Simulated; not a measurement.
# V_Ga in GaN (P6_3mc), charge −1

Wanted: the geometry of V_Ga at charge −1 in GaN (P6_3mc), and the states that it brings. We take a cell of 72 host atoms with 1 Ga taken out.

Main program and level: unnamed code; plane-wave PAW DFT, r2SCAN and HSE06; relaxation and single points of a defect supercell at fixed charge in a uniform background.

## 1. Set-up

The cell holds 71 atoms: 35 Ga and 36 N. Cell: a = 9.550 Å, b = 9.550 Å, c = 10.368 Å, α = 90.0°, β = 90.0°, γ = 120.0°. It derives from GaN (space group P6_3mc). Nearest the centre at fractional (0.444, 0.556, 0.500): N11 at 1.95 Å, N42 at 1.95 Å, N34 at 1.95 Å, N39 at 1.95 Å, Ga13 at 3.18 Å, Ga44 at 3.18 Å, Ga36 at 3.18 Å, Ga9 at 3.18 Å. The cell carries charge −1.

Structure file:

```xyz
71
Lattice="9.5498 0.0000 0.0000 -4.7749 8.2704 0.0000 0.0000 0.0000 10.3677" Properties=species:S:1:pos:R:3 pbc="T T T"
Ga    1.5916    0.9189    2.5873
Ga    0.0000    1.8378    5.1792
N     1.5916    0.9189    4.5405
N     0.0000    1.8378    1.9486
Ga    1.5916    0.9189    7.7711
Ga    0.0000    1.8378   10.3630
N     1.5916    0.9189    9.7243
N     0.0000    1.8378    7.1324
Ga    0.0000    3.6757    2.5873
Ga   -1.5917    4.5947    5.1792
N     0.0000    3.6757    4.5405
N    -1.5917    4.5947    1.9486
Ga    0.0000    3.6757    7.7711
Ga   -1.5917    4.5947   10.3630
N     0.0000    3.6757    9.7243
N    -1.5917    4.5947    7.1324
Ga   -1.5917    6.4325    2.5873
Ga   -3.1833    7.3515    5.1792
N    -1.5917    6.4325    4.5405
N    -3.1833    7.3515    1.9486
Ga   -1.5917    6.4325    7.7711
Ga   -3.1833    7.3515   10.3630
N    -1.5917    6.4325    9.7243
N    -3.1833    7.3515    7.1324
Ga    4.7750    0.9189    2.5873
Ga    3.1832    1.8378    5.1792
N     4.7750    0.9189    4.5405
N     3.1832    1.8378    1.9486
Ga    4.7750    0.9189    7.7711
Ga    3.1832    1.8378   10.3630
N     4.7750    0.9189    9.7243
N     3.1832    1.8378    7.1324
Ga    3.1833    3.6757    2.5873
N     3.1833    3.6757    4.5405
N     1.5916    4.5947    1.9486
Ga    3.1833    3.6757    7.7711
Ga    1.5916    4.5947   10.3630
N     3.1833    3.6757    9.7243
N     1.5916    4.5947    7.1324
Ga    1.5917    6.4325    2.5873
Ga    0.0000    7.3515    5.1792
N     1.5917    6.4325    4.5405
N     0.0000    7.3515    1.9486
Ga    1.5917    6.4325    7.7711
Ga    0.0000    7.3515   10.3630
N     1.5917    6.4325    9.7243
N     0.0000    7.3515    7.1324
Ga    7.9582    0.9189    2.5873
Ga    6.3666    1.8378    5.1792
N     7.9582    0.9189    4.5405
N     6.3666    1.8378    1.9486
Ga    7.9582    0.9189    7.7711
Ga    6.3666    1.8378   10.3630
N     7.9582    0.9189    9.7243
N     6.3666    1.8378    7.1324
Ga    6.3666    3.6757    2.5873
Ga    4.7749    4.5947    5.1792
N     6.3666    3.6757    4.5405
N     4.7749    4.5947    1.9486
Ga    6.3666    3.6757    7.7711
Ga    4.7749    4.5947   10.3630
N     6.3666    3.6757    9.7243
N     4.7749    4.5947    7.1324
Ga    4.7749    6.4325    2.5873
Ga    3.1833    7.3515    5.1792
N     4.7749    6.4325    4.5405
N     3.1833    7.3515    1.9486
Ga    4.7749    6.4325    7.7711
Ga    3.1833    7.3515   10.3630
N     4.7749    6.4325    9.7243
N     3.1833    7.3515    7.1324
```

Screening for the image-charge correction: ε∞ = (5.83, 5.83, 6.02), ε0 = (10.10, 10.10, 11.19), computed on the host (DFPT, PBEsol).

The cell's shortest repeat is 9.5 Å.

The run is spin-polarised, with the moment locked to 2 μB.

## 2. Geometry, r2SCAN

Each atom starts 0.05 Å or so off its site in a random direction: a symmetric start keeps its symmetry, and would miss off-centre moves and Jahn–Teller distortions. Forces are taken at one point at (¼, ¼, ¼). The cell holds 1 electron more than the neutral one, with a uniform background that keeps it neutral on the whole. The moment is locked at 2 μB to get this spin state; other moments, where tried, are runs of their own.

Contents of qm1_M2.relax/input.yaml:

```yaml
crystal:
  lattice:
    - [3.18327261, 0.0, 0.0]
    - [-1.5916363, 2.75679494, 0.0]
    - [0.0, 0.0, 5.18383173]
  atoms:
    - { symbol: Ga, position: [0.666667, 0.333333, 0.499106] }
    - { symbol: Ga, position: [0.333333, 0.666667, 0.999106] }
    - { symbol: "N", position: [0.666667, 0.333333, 0.875894] }
    - { symbol: "N", position: [0.333333, 0.666667, 0.375894] }
  supercell: [3, 3, 2]
  defects: [{ vacancy: 33 }]
total_charge: -1
basis:
  ecutwfc: 500
  xc_grid: 2
hamiltonian:
  xc: r2scan
  pseudopotentials: { kind: paw, paw: { folder: soft_1 } }
kpoints:
  mp_grid: { grid: [1, 1, 1], shift: [0.25, 0.25, 0.25] }
magnetization:
  spin_polarized: true
  initial_magnetization: 2
  spin_locking: { lock_magnetization: hard }
scf:
  occupations: { method: fixed }
  max_iter: 80
output:
  forces: true
  charged_corrections:
    epsilon: [5.83, 5.83, 6.02]
    static_epsilon: [10.1, 10.1, 11.19]
    defect_position: [0.444444, 0.555556, 0.499553]
relax:
  f_tol: 0.02
  max_steps: 60
  random_displacement: { amplitude: 0.05, seed: 3553 }
checkpoint:
  write: "../qm1_M2.relax.run"
  compress: false
  write_wavefunctions: true
  write_every: 100000
```

On the command line:

```sh
dft run input.yaml --threads 32 --pin off --max-ram 84787MiB --backend cuda --events-out ev --progress --plain --runs-dir out --max-vram 78GiB
```

Numbers of over 12 decimals in the logs are rounded to 6 here.

Output:

```text
[... repeated set-up lines and file paths are left out, and long positions are rounded to six places ...]
Warning: This run holds its total moment fixed (magnetization.spin_locking.lock_magnetization: hard) and mixes its density by anderson or broyden (scf.mixing.algorithm, typed or taken by auto). [...]
Engine: dft, aarch64-unknown-linux-gnu
Pseudopotentials: kind: paw
Pseudopotential: Ga, paw, valence charge 13, recommended cutoff 500 eV (meta_gga), soft_1/Ga.paw
Pseudopotential: N, paw, valence charge 5, recommended cutoff 500 eV (meta_gga), soft_1/N.paw
Functional definition: r2SCAN
  parameter k0 = 0.174
  parameter k1 = 0.065
  parameter a1 = 4.9479
  exchange = r2scan_x(k0 = k0, k1 = k1, a1 = a1)
  correlation = r2scan_c
[...]
Crystal: 71 atoms, lattice volume = 818.845 Å³
Basis set: ecut = 500 eV, 20899 PW (Γ), exchange–correlation on 144×144×160 points (8 copies of the dense FFT grid, shifted against one another)
Bands: 390, of which v1, the nominal top of the filled ones, is band 318 counted from 1 (317 counted from 0)
Symmetry: 1 space group operations
k-points: 1
Non-local potential: Ga, projectors of the file, l = 0: 2, l = 1: 2, l = 2: 3, l = 3: 1
Non-local potential: N, projectors of the file, l = 0: 2, l = 1: 2, l = 2: 1
PAW form: soft (Blöchl's): semilocal exchange-correlation on the pseudo side does not see the compensation charge
PAW frozen core: Ga, regenerated for the run's functional (the file was generated under x = pbe(κ = 0.804, μ = 0.219515), c = pbe(β = 0.066725))
PAW frozen core: N, regenerated for the run's functional (the file was generated under x = pbe(κ = 0.804, μ = 0.219515), c = pbe(β = 0.066725))
PAW one-centre angular grid: Ga, 590 points (default); XC on 160 Gauss nodes
PAW one-centre angular grid: N, 302 points (default); XC on 160 Gauss nodes
Initial density: superposition of atomic densities (chi_scale 0.1, normalization cell, long waves kept (reshape's long-wave potential 0.23 eV rms))
Starting moments: Σ|m| = 2 μB on 71 of 71 sites
Initial wavefunctions: pseudopotential atomic-orbital guess
[...]
Functional: x = r2scan, c = r2scan; τ floored in thin density (d = 2e-4 eV/Å³)
SCF iter   1: F=—  HF=-146555.267095 eV  |Δ(HF+E_count)|=         —  Δρ=5.69e-2 (↑5.39e-2 ↓5.69e-2)  dr2=8.08e1  dr2_τ=2.48e0  dr2_m=6.50e-1  M=2.000 μB ∫|m|=2.136 μB  Hψ=2063
preconditioner: auto → Resta (q_TF=auto, 2.616 Å⁻¹)  ε∞=4.5  [insulator: Δε(μ)=0.226 eV  Ē_g=17.602 eV  n_scr=236 (ndim 8)  ℏωp=32.7 eV  f_vac=0.001  ε∞_Penn≈4.5]
spin=Collinear: Resta preconditioning applied to the charge; magnetization (m = ρ↑ − ρ↓) channel mixes plain (no charge-response kernel on spin).
SCF iter   2: F=—  HF=-146543.281335 eV  |Δ(HF+E_count)|=    1.20e1  Δρ=3.54e-2 (↑3.54e-2 ↓3.47e-2)  dr2=2.92e1  dr2_τ=1.22e-1  dr2_m=1.66e-2  M=2.000 μB ∫|m|=2.411 μB  Hψ=1488  κ⁻¹=1.0e0(r=1)
[...]
SCF iter  18: F=-146541.795286 eV  HF=-146541.795285 eV  |Δ(HF+E_count)|=   9.14e-6  Δρ=1.03e-5 (↑9.07e-6 ↓1.03e-5)  dr2=1.60e-6  dr2_τ=1.38e-8  dr2_m=5.64e-8  M=2.000 μB ∫|m|=2.431 μB  Hψ=2058
SCF 1 converged in 18 iterations: F = -146541.795286 eV  dr2 = 1.60e-6
  greatest PAW one-centre occupation: 0.995 electrons in one spin orbital (limit 2), on the Ga atom at site 12 (counted from 0), in its partial waves of l = 2
relax step   1: F+E_penalty+E_count = -146541.79528573 eV  Δ(F+E_penalty+E_count) = +0.000e0 eV  max|allowed force component| = 2.100e0 eV/Å  Δτ_max = 0.0000 Å  (18 SCF iters, dr2 threshold 1.00e-5 eV, accepted)
[...]
Starting moments: Σ|m| = 2 μB on 71 of 71 sites; this step starts from the density that it was given
[...]
iter 1 solved again at ethr=7.00e-5 eV; its pass at ethr=3.10e-3 eV (dr2=4.45e-1 eV) is discarded
SCF iter   1: F=—  HF=-146542.857356 eV  |Δ(HF+E_count)|=         —  Δρ=6.98e-3 (↑5.66e-3 ↓6.98e-3)  dr2=4.43e-1  dr2_τ=4.42e-1  dr2_m=1.03e-1  M=2.000 μB ∫|m|=2.432 μB  Hψ=2693
[...]
SCF 2 converged in 13 iterations: F = -146543.503164 eV  dr2 = 2.29e-5
[...]
SCF 3 converged in 14 iterations: F = -146544.038790 eV  dr2 = 2.59e-6
[...]
SCF 4 converged in 14 iterations: F = -146544.049848 eV  dr2 = 3.72e-7
[...]
SCF 5 converged in 14 iterations: F = -146544.053113 eV  dr2 = 1.27e-7
[...]
SCF 6 converged in 13 iterations: F = -146544.036299 eV  dr2 = 1.14e-6
[...]
SCF 7 converged in 15 iterations: F = -146544.058964 eV  dr2 = 5.12e-8
[...]
iter 1 solved again at ethr=8.17e-12 eV; its pass at ethr=3.10e-3 eV (dr2=5.20e-8 eV) is discarded
SCF iter   1: F=—  HF=-146544.058964 eV  |Δ(HF+E_count)|=         —  Δρ=1.56e-6 (↑1.39e-6 ↓1.56e-6)  dr2=5.12e-8  dr2_τ=4.23e-10  dr2_m=1.01e-9  M=2.000 μB ∫|m|=2.417 μB  Hψ=2802
[...]
SCF iter   2: F=-146544.058964 eV  HF=-146544.058964 eV  |Δ(HF+E_count)|=   3.59e-8  Δρ=1.23e-6 (↑1.11e-6 ↓1.23e-6)  dr2=3.47e-8  dr2_τ=1.98e-10  dr2_m=3.62e-10  M=2.000 μB ∫|m|=2.417 μB  Hψ=1708
SCF 8 converged in 2 iterations: F = -146544.058964 eV  dr2 = 3.47e-8
[...]
NSCF: frozen V_eff on 1 k-points
the band table was solved once a step of the walk had ended and its energy, with any forces and stress, was formed, with the checks that follow a solve (2809 applications of the Hamiltonian). They found nothing against the state; [...]
SCF converged after 2 iterations
Stability not checked: this state was not tested for a lower state beside it, because the mixer in use, unlike msr1, does not test its closes by its own steps (another_mixer; see scf.mixing.algorithm and scf.lower_state_search)
Magnetization: 2.0000 μB (319.0000 up, 317.0000 down)
Absolute magnetization: 2.4196 μB (∫|ρ↑−ρ↓|, with the PAW one-centre terms)
Spin contamination: 0.0224 ħ² per cell (⟨S²⟩ above its minimum at these occupations)
Per-site moments (μB) at R_I (Å): [(4.472171629117636e-5, 0.801202), (0.000292409, 0.771057), (0.00174305, 0.798624), [... 6 left out ...]
Free energy (F): -146544.058964 eV
Harris-Foulkes:  -146544.058964 eV  (|F-HF|=3.30e-8)
Internal energy: -146544.058964 eV  (E = F + TS)
E sigma→0 (E₀):  -146544.058964 eV
Fermi energy:    9.590810 (↑ 9.067748, ↓ 9.590810) eV
--- Per-component energies (eV) ---
  E_band       = -726.437144
  E_kinetic    = 8551.418280
  E_local      = -51562.542372  (includes V_loc(G=0)·N_el)
  E_nonlocal   = -1818.060114
  E_hartree    = 32334.144321
  E_xc         = -4121.076389
  E_vxc        = -4994.976988  (∫ρ·V_xc dr)
  E_paw        = -75078.985727  (= ΣΔE_a)
  E_vpaw       = -15843.838768  (= ΣTr[D̂ρ^β])
  E_aug_tail   = 0.000831  (compensation charges beyond the density's cutoff)
  E_vtau       = 273.273093  (kinetic-family band-sum trace: ∫τ·v_τ [+ j·A + Jᵃ·Aᵃ] dr)
  E_ewald      = -54825.036176
  E_core_change = -23.921620  (= ΣΔE_core)
  E_smearing   = -0.000000  (= −TS)
  E_closure    = 0.000000  (closes the sum)
  E_deformation_potential = -17.724639  (in the stress; not in F)
  Σ components = -146544.058964   (vs F -146544.058964, Δ=0.00e0)
--- Forces (eV/Å), atoms counted from 1 ---
  atom   1  Ga    -0.00498418     0.00636686     0.00644435
  atom   2  Ga    -0.00157744     0.00144864    -0.00374743
  [... 4 atoms left out ...]
  [... 65 more lines of this table ...]
  max |Σ_I F_I| component: 4.78e-3 eV/Å
--- Charged-cell corrections in eV (Makov–Payne, q = -1.000 e, ε = [10.100, 10.100, 11.190]) ---
  F (periodic)     = -146544.058964  (uncorrected; the corrections below are reported, never added to it)
  E_corr1          = +0.209877  (monopole, q²α_M/2ε̄L, of the cell on which ε is isotropic)
  F Makov-Payne    = -146543.849087  (F + E_corr1; no measured alignment; for a localised charge, not one spread in a band: unchecked)
  no potential alignment in this run, which stands beside a crystal: run the host's input off dft write-host-input, and read the two finished runs by dft place-levels (neither reads a slab, a wire or a sheet, whose cell leaves a vacuum)
--- Band table (eV) ---
  k-point 0 ↑: bands = ["-7.4986", "-7.3131", "-7.2604", "-7.1946", "-7.0630", "-6.9866", "-6.9049", "-6.8904", "-6.8646", "-6.8064", [... rest cut ...]
  k-point 0 ↓: bands = ["-7.4748", "-7.2952", "-7.2178", "-7.1671", "-7.0369", "-6.9504", "-6.8934", "-6.8661", "-6.8432", "-6.7927", [... rest cut ...]
--- Relaxed structure (7 steps of the walk, 6 accepted, 0 SCFs on fresh bases) ---
  F+E_penalty+E_count = -146544.05896425 eV   max|allowed force component| = 1.196e-2 eV/Å
  atoms:
    - { symbol: Ga, position: [0.222038, 0.111320, 0.249157] }
    - { symbol: Ga, position: [0.112546, 0.225143, 0.498781] }
    [... 4 atoms left out ...]
  [... 65 more lines of this table ...]
```

Wall time 12 s (1 × NVIDIA GB200 with 32 threads of Arm Neoverse V2, shared host); peak memory 2.3 GiB.

Relaxation path:

| step | energy less that of the first step (eV) | largest force component (eV/Å) |
| --- | --- | --- |
| 1 | 0.0000 | 2.1003 |
| 2 | -1.7079 | 1.0676 |
| 3 | -2.2435 | 0.2026 |
| 4 | -2.2546 | 0.1323 |
| 5 | -2.2578 | 0.1335 |
| 6 | -2.2410 | 0.2243 |
| 7 | -2.2637 | 0.0120 |

Relaxation step 6 was tried and not accepted.

The atoms that moved most (Å, from the sites as typed, ahead of the random displacement, the mean shift of all atoms taken out):

| atom | dx | dy | dz | length |
| --- | --- | --- | --- | --- |
| N39 | 0.001 | 0.002 | 0.183 | 0.183 |
| N34 | 0.148 | -0.085 | -0.054 | 0.179 |
| N11 | -0.120 | -0.072 | -0.034 | 0.144 |
| N42 | 0.004 | 0.140 | -0.032 | 0.144 |
| Ga40 | 0.004 | -0.017 | 0.040 | 0.044 |
| Ga9 | 0.014 | 0.003 | 0.040 | 0.043 |
| Ga41 | 0.013 | -0.031 | -0.003 | 0.033 |
| Ga10 | 0.033 | 0.002 | -0.004 | 0.033 |

The largest force component ends at 0.0120 eV/Å, within the tolerance of 0.02 eV/Å. The energy fell by 2.26 eV, counted from the randomly displaced start.

Neighbours of the ideal centre at the end:

| atom | distance (Å) |
| --- | --- |
| N42 | 2.090 |
| N11 | 2.093 |
| N34 | 2.123 |
| N39 | 2.133 |
| Ga40 | 3.138 |
| Ga9 | 3.141 |
| Ga41 | 3.152 |
| Ga10 | 3.154 |
| Ga13 | 3.160 |
| Ga44 | 3.161 |
| Ga36 | 3.161 |
| Ga65 | 3.162 |
| Ga2 | 3.163 |
| Ga57 | 3.167 |
| Ga26 | 3.169 |
| Ga33 | 3.171 |

## 3. Levels and charges at this geometry

The relaxed structure is kept and the sampling changed to a 2×2×2 shifted mesh. This run also reports how far each state near the gap is spread, and the spin density at the nuclei.

The sampling is now a 2×2×2 shifted mesh.

Contents of qm1_M2.semi/input.yaml:

```yaml
crystal:
  checkpoint: "../qm1_M2.relax.run"
  host: checkpoint
total_charge: -1
basis:
  ecutwfc: 500
  xc_grid: 2
hamiltonian:
  xc: r2scan
  pseudopotentials: { kind: paw, paw: { folder: soft_1 } }
kpoints:
  mp_grid: { grid: [2, 2, 2], shift: [0.5, 0.5, 0.5] }
magnetization:
  spin_polarized: true
  initial_magnetization: 2
  spin_locking: { lock_magnetization: hard }
scf:
  occupations: { method: fermi_dirac, width: 0.01 }
  max_iter: 80
output:
  forces: true
  charged_corrections:
    epsilon: [5.83, 5.83, 6.02]
    static_epsilon: [10.1, 10.1, 11.19]
    defect_position: [0.444444, 0.555556, 0.499553]
  eigenvalues: true
  eigenstates: { localisation: true }
  efg: {}
checkpoint:
  read: "../qm1_M2.relax.run"
  write: "../qm1_M2.semi.run"
  compress: false
  write_wavefunctions: false
  write_every: 100000
```

Output:

```text
[...]
crystal.checkpoint: the structure is that of <dir>, a `relax` run, at its step 7: its result, under r2scan at a charge of -1 e; 71 atoms read, 0 with a starting moment; crystal.structure_sha256 for this input is
[...]
Crystal: 71 atoms, lattice volume = 818.845 Å³
Basis set: ecut = 500 eV, 20899 PW (Γ), exchange–correlation on 144×144×160 points (8 copies of the dense FFT grid, shifted against one another)
Bands: 390, of which v1, the nominal top of the filled ones, is band 318 counted from 1 (317 counted from 0)
Symmetry: 1 space group operations
[...]
k-points: 4 of 8 (time reversal used)
[...]
Stability of the state it starts from, as read at its close in the collinear treatment: not read, because the mixer in use, unlike msr1, does not test its closes by its own steps (another_mixer); its run was given moments
[...]
SCF iter   6: F=—  HF=-146542.559737 eV  |Δ(HF+E_count)|=   1.43e-4  Δρ=7.02e-4 (↑4.66e-4 ↓7.02e-4)  dr2=9.58e-3  dr2_τ=8.52e-5  dr2_m=4.00e-4  M=2.000 μB ∫|m|=2.415 μB  Hψ=5419  κ⁻¹=8.4e-4(r=5)
[...]
SCF iter  15: F=—  HF=-146542.557288 eV  |Δ(HF+E_count)|=   1.92e-7  Δρ=4.25e-6 (↑2.93e-6 ↓4.25e-6)  dr2=2.98e-7  dr2_τ=3.44e-9  dr2_m=1.61e-8  M=2.000 μB ∫|m|=2.414 μB  Hψ=5064  κ⁻¹=5.3e-6(r=8)
[...]
SCF iter  17: F=-146542.557288 eV  HF=-146542.557288 eV  |Δ(HF+E_count)|=   4.09e-8  Δρ=8.74e-7 (↑8.74e-7 ↓8.63e-7)  dr2=1.66e-8  dr2_τ=1.78e-10  dr2_m=7.63e-10  M=2.000 μB ∫|m|=2.414 μB  Hψ=7980
SCF 1 converged in 17 iterations: F = -146542.557288 eV  dr2 = 1.66e-8
[...]
this state was not tested for a lower state beside it, because the mixer in use, unlike msr1, does not test its closes by its own steps (another_mixer; see scf.mixing.algorithm and scf.lower_state_search)
SCF converged after 17 iterations
Magnetization: 2.0000 μB (319.0000 up, 317.0000 down)
Absolute magnetization: 2.4160 μB (∫|ρ↑−ρ↓|, with the PAW one-centre terms)
[...]
Per-site moments (μB) at R_I (Å): [(3.9639480503189135e-5, 0.801202), (0.00122052, 0.771057), (0.000302328, 0.798624), [... 6 left out ...]
Free energy (F): -146542.557288 eV
[...]
Internal energy: -146542.557276 eV  (E = F + TS)
E sigma→0 (E₀):  -146542.557282 eV
Entropy (-TS):   -0.000012 eV (-0.000 meV/atom)
Fermi energy:    9.965475 (↑ 10.768943, ↓ 9.965475) eV
[...]
--- Forces (eV/Å), atoms counted from 1 ---
  atom   1  Ga     0.02874592     0.00002980    -0.00895706
  atom   2  Ga     0.19910015    -0.14491650     0.20605370
  [... 4 atoms left out ...]
  [... 65 more lines of this table ...]
  max |Σ_I F_I| component: 4.10e-3 eV/Å
--- PAW observables at the nuclei: V_zz in 10²¹ V/m², potentials from the cell's mean, atoms counted from 1 ---
  [...]
F Makov-Payne    = n/a  (the rows are of the electrons' constant alone; dft place-levels tells what screens the charge)
[...]
--- Band table (eV; the first three rows and the last of 8) ---
[...]
```

Run time: 9.9 s. Hardware: 1 × NVIDIA GB200 with 32 threads; peak memory 2.5 GiB.

Under r2SCAN at a 2×2×2 shifted mesh the largest force component on this structure is 0.36 eV/Å, so it isn't at rest in these settings.

States next to the filling edge at the first k-point, on the run's own zero (eigenstates.tsv). The participation number counts the atoms that a state is spread over, of 71; bands count from 0.

| spin | band | energy (eV) | occupation | participation | largest share on | share |
| --- | --- | --- | --- | --- | --- | --- |
| down | 311 | 8.522 | 1.00 | 41.9 | N38 | 0.05 |
| down | 312 | 8.557 | 1.00 | 44.6 | N42 | 0.05 |
| down | 313 | 8.712 | 1.00 | 46.1 | N11 | 0.04 |
| down | 314 | 8.788 | 1.00 | 46.8 | N19 | 0.03 |
| down | 315 | 9.111 | 1.00 | 9.2 | N42 | 0.18 |
| down | 316 | 9.545 | 1.00 | 5.3 | N11 | 0.31 |
| down | 317 | 10.056 | 0.00 | 4.0 | N39 | 0.47 |
| down | 318 | 10.188 | 0.00 | 4.1 | N34 | 0.47 |
| down | 319 | 13.065 | 0.00 | 67.3 | N24 | 0.02 |
| down | 320 | 13.806 | 0.00 | 59.2 | N62 | 0.03 |
| down | 321 | 13.916 | 0.00 | 58.3 | N35 | 0.04 |
| up | 313 | 8.492 | 1.00 | 41.7 | N38 | 0.05 |
| up | 314 | 8.561 | 1.00 | 37.8 | N42 | 0.08 |
| up | 315 | 8.672 | 1.00 | 38.7 | N42 | 0.05 |
| up | 316 | 8.724 | 1.00 | 24.3 | N11 | 0.15 |
| up | 317 | 8.900 | 1.00 | 17.7 | N39 | 0.17 |
| up | 318 | 8.948 | 1.00 | 16.1 | N42 | 0.15 |
| up | 319 | 13.022 | 0.00 | 67.6 | N24 | 0.02 |
| up | 320 | 13.776 | 0.00 | 59.4 | N62 | 0.03 |
| up | 321 | 13.864 | 0.00 | 58.3 | N35 | 0.04 |
| up | 322 | 14.112 | 0.00 | 59.3 | Ga52 | 0.03 |
| up | 323 | 14.134 | 0.00 | 62.6 | Ga22 | 0.03 |

Under r2SCAN at the first k-point of a 2×2×2 shifted mesh, the highest filled state is spin down, spread over 5 of 71 atoms, and the lowest empty one, 0.51 eV above it, is spin down, spread over 4 of 71 atoms.

The largest moments in the atoms' spheres: N34 0.40, N39 0.35, N42 0.29, N11 0.28, N27 0.06, N58 0.06 μB.

Contact couplings A = (2/3) μ0 ge μB gN μN ρs / (2S h), for each element's most abundant magnetic isotope:

| atom | isotope | distance from the centre (Å) | contact spin density (e/Å³) | A (MHz) |
| --- | --- | --- | --- | --- |
| Ga57 | 69Ga | 3.17 | -0.685 | -54.6 |
| Ga26 | 69Ga | 3.17 | -0.684 | -54.5 |
| Ga65 | 69Ga | 3.16 | -0.636 | -50.7 |
| Ga2 | 69Ga | 3.16 | -0.625 | -49.9 |
| Ga41 | 69Ga | 3.15 | -0.578 | -46.0 |
| Ga10 | 69Ga | 3.15 | -0.567 | -45.2 |
| Ga33 | 69Ga | 3.17 | -0.537 | -42.8 |
| Ga13 | 69Ga | 3.16 | -0.456 | -36.3 |
| Ga44 | 69Ga | 3.16 | -0.455 | -36.3 |
| Ga36 | 69Ga | 3.16 | -0.452 | -36.0 |

[end of part 1 of 2]

[Logs are printed without paths, hosts, clocks, repeated set-up lines and the standing remarks that a program may print on its own settings, such as how far it seeks lower states.]

[Hosts, paths, dates, database ids (printed as entryN), source tags and the programs' standing remarks are cut or masked in the printed files.]

[A defect's name tells the site on which it was built; relaxed atoms can leave that site.]

[For some hosts the program warned that the k-mesh of the response run may be too coarse for force constants and the static dielectric constant; such warnings are not shown here.]
